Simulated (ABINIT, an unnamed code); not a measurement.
**MgTe (F-43m): changed settings of a GW run in ABINIT**

Aim: change inputs of a GW run on MgTe (F-43m) and see what moves.

Program: ABINIT 10.8.3. Level of theory: LDA and many-body steps on it, plane waves. Results are calculated unless marked as measured.

Report form: the programs' logs are mostly left out.

## (1) Set-up

It takes space group F-43m (No. 216, cubic). Conventional cell: a = 6.464 Å, b = 6.464 Å, c = 6.464 Å, α = 90.00°, β = 90.00°, γ = 90.00°. Mg has 4 Te at 2.80 Å nearest. Nearest to Te lie 4 Mg at 2.80 Å. Farther neighbours and most contacts between anions are not listed.

The cell and positions are those that the Materials Project relaxed with its own functionals (PBE, PBE+U or r2SCAN), kept fixed. Spin-orbit coupling is left out unless a step names it.

## (2) Screening, 4×4×4 mesh, 57 bands, screening to 114.3 eV

This step: ABINIT 10.8.3; RPA screening on LDA, plane waves, norm-conserving pseudopotentials.

The RPA dielectric matrix is built and inverted for each q.

The input, run.abi:

```
acell 3*1.0 Angstrom
rprim 
  0.000000000000 3.231998823900 3.231998823900
  3.231998823900 0.000000000000 3.231998823900
  3.231998823900 3.231998823900 0.000000000000
ntypat 2
znucl 12 52
natom 2
typat 1 2
xred 
  0.000000000000 0.000000000000 0.000000000000
  0.750000000000 0.750000000000 0.750000000000
pp_dirpath "pseudos"
pseudos "Mg.upf, Te.upf"
ecut 38
ngkpt 4 4 4
nshiftk 1
shiftk 0 0 0
kptopt 1
chksymbreak 0
istwfk *1
occopt 1
irdwfk 1
optdriver 3
nband 57
ecuteps 4.2
inclvkb 2
awtr 1
symchi 1
indata_prefix "in"
outdata_prefix "out"
tmpdata_prefix "tmp"
```

Command:

```
OMP_NUM_THREADS=1 mpirun -n 4 abinit run.abi > log
```

Wall time 12 s (4 MPI ranks of Arm Neoverse V2, shared host); peak memory 0.81 GiB; 48 s of CPU time.

Numbers from this step:

| Quantity | Value |
| --- | --- |
| ε∞ with local fields, on this mesh, along the program's q direction | 6.702 |
| the same without local fields | 7.843 |
| plasma frequency | 23.04 eV |
| plane waves in the screening matrix | 169 |

Local fields lower ε∞ by 15 %.

## (3) Base

The self-energy is evaluated for the states that the input lists, and the levels follow from it, in one-shot runs by the linearised quasiparticle equation.

This step: G0W0 on LDA, plane waves, norm-conserving pseudopotentials.

run.abi, as its differences from that of step 2:

```diff
@@ -23,8 +23,15 @@
 irdwfk 1
-optdriver 3
+optdriver 4
 nband 57
+gwcalctyp 0
+ecutsigx 38
+symsigma 1
+nkptgw 1
+kptgw 
+  0.0000000000 0.0000000000 0.0000000000
+bdgw 
+  11 17
 ecuteps 4.2
-inclvkb 2
-awtr 1
-symchi 1
+irdscr 1
+ppmodel 1
 indata_prefix "in"
```

It took 3.6 s on 4 MPI ranks; peak memory 0.63 GiB; 14 s of CPU time.

This step gave:

```yaml
g0w0_gap_on_the_points_computed: 3.742 eV
starting_gap_on_the_mesh: 2.177 eV
k_of_the_valence_top: 0, 0, 0
k_of_the_conduction_bottom: 0, 0, 0
z_at_the_valence_top: 0.786
z_at_the_conduction_bottom: 0.808
least_direct_g0w0_gap_on_the_computed_points: 3.742 eV
```

The gap on the mesh goes from 2.18 eV to 3.74 eV, a correction of +1.56 eV.

## (4) Smaller part of the screening matrix

run.abi, as its differences from that of step 3:

```diff
@@ -33,3 +33,3 @@
   11 17
-ecuteps 4.2
+ecuteps 1.1
 irdscr 1
```

Elapsed: 2.7 s, on 4 MPI ranks; peak memory 0.21 GiB; 10 s of CPU time.

Numbers from this step:

```
G0W0 gap on the points computed              : 3.569 eV
starting gap on the mesh                     : 2.177 eV
k of the valence top                         : 0, 0, 0
k of the conduction bottom                   : 0, 0, 0
Z at the valence top                         : 0.798
Z at the conduction bottom                   : 0.811
least direct G0W0 gap on the computed points : 3.569 eV
```

## (5) Screening cutoff above the file's

run.abi, as its differences from that of step 4:

```diff
@@ -33,3 +33,3 @@
   11 17
-ecuteps 1.1
+ecuteps 16.8
 irdscr 1
```

The job ended after 3.6 s (4 MPI ranks; peak memory 0.63 GiB).

The run ended normally, though the input holds a fault or crude settings.

The fault put into this input: screening cutoff above the file's. It printed a gap of 3.74 eV, the value of the sound run: the program fell back on what its files hold, so an unchanged gap is no proof of convergence.

## (6) The runs together

Times are wall times on 4 MPI ranks of Arm Neoverse V2, shared host, good to a factor of about two. A run's time includes the screening step that it read.

| run | mesh | bands | screening cutoff (eV) | DFT gap (eV) | gap on the mesh (eV) | direct (eV) | ε∞ used | time |
| --- | --- | --- | --- | --- | --- | --- | --- | --- |
| base | 4×4×4 | 57 | 114.3 | 2.177 | 3.742 | 3.742 | 6.70 | 16 s |
| smaller part of the screening matrix | 4×4×4 | 57 | 29.9 | 2.177 | 3.569 | 3.569 | 6.70 | 15 s |

## (7) Summary of results

| Item | Value |
| --- | --- |
| base | 3.742 eV |
| smaller part of the screening matrix | 3.569 eV |
| known limits | not at the basis limit; exchange with frozen shells missing; no spin-orbit coupling |

**Reading.** Smaller part of the screening matrix: −0.173 eV against base (keys changed: ecuteps). Bands and cutoff are finite, so the gap is not at the basis limit. The miss can reach some tenths of an eV and take either sign; the mesh is an error of its own. In the G0W0 runs levels were corrected at 1 k point alone, so a gap called «on the mesh» is the least over those, and an edge elsewhere would be missed. The norm-conserving file of at least one element keeps a d shell over frozen s and p shells of the same row. Exchange with those shells is missing from the self-energy, an error of 0.3 to 0.9 eV in cases checked, whose sign depends on which edge lies on those atoms. The many-body steps are scalar-relativistic: spin-orbit coupling is not in them.

[Paths, hosts, dates, memory and timing lines, banners, echoed tables and standing remarks are left out of the program output.]

[Logs are printed without paths, hosts, clocks, repeated set-up lines and the standing remarks that a program may print on its own settings, such as how far it seeks lower states.]

[Runs of the session that timed out or met a known fault of the program may be left out.]

[Hosts, paths, dates, database ids (printed as entryN), source tags and the programs' standing remarks are cut or masked in the printed files.]

[G0W0 gaps are taken among the corrected bands and points alone; a level outside them can change the order at an edge.]

[Where the unnamed code stands beside ABINIT at settings called matched, ABINIT's density can come from a denser mesh and the files from another edition; pairs whose starting gaps differed by over 0.03 eV were left out, so agreement reads better than it is.]
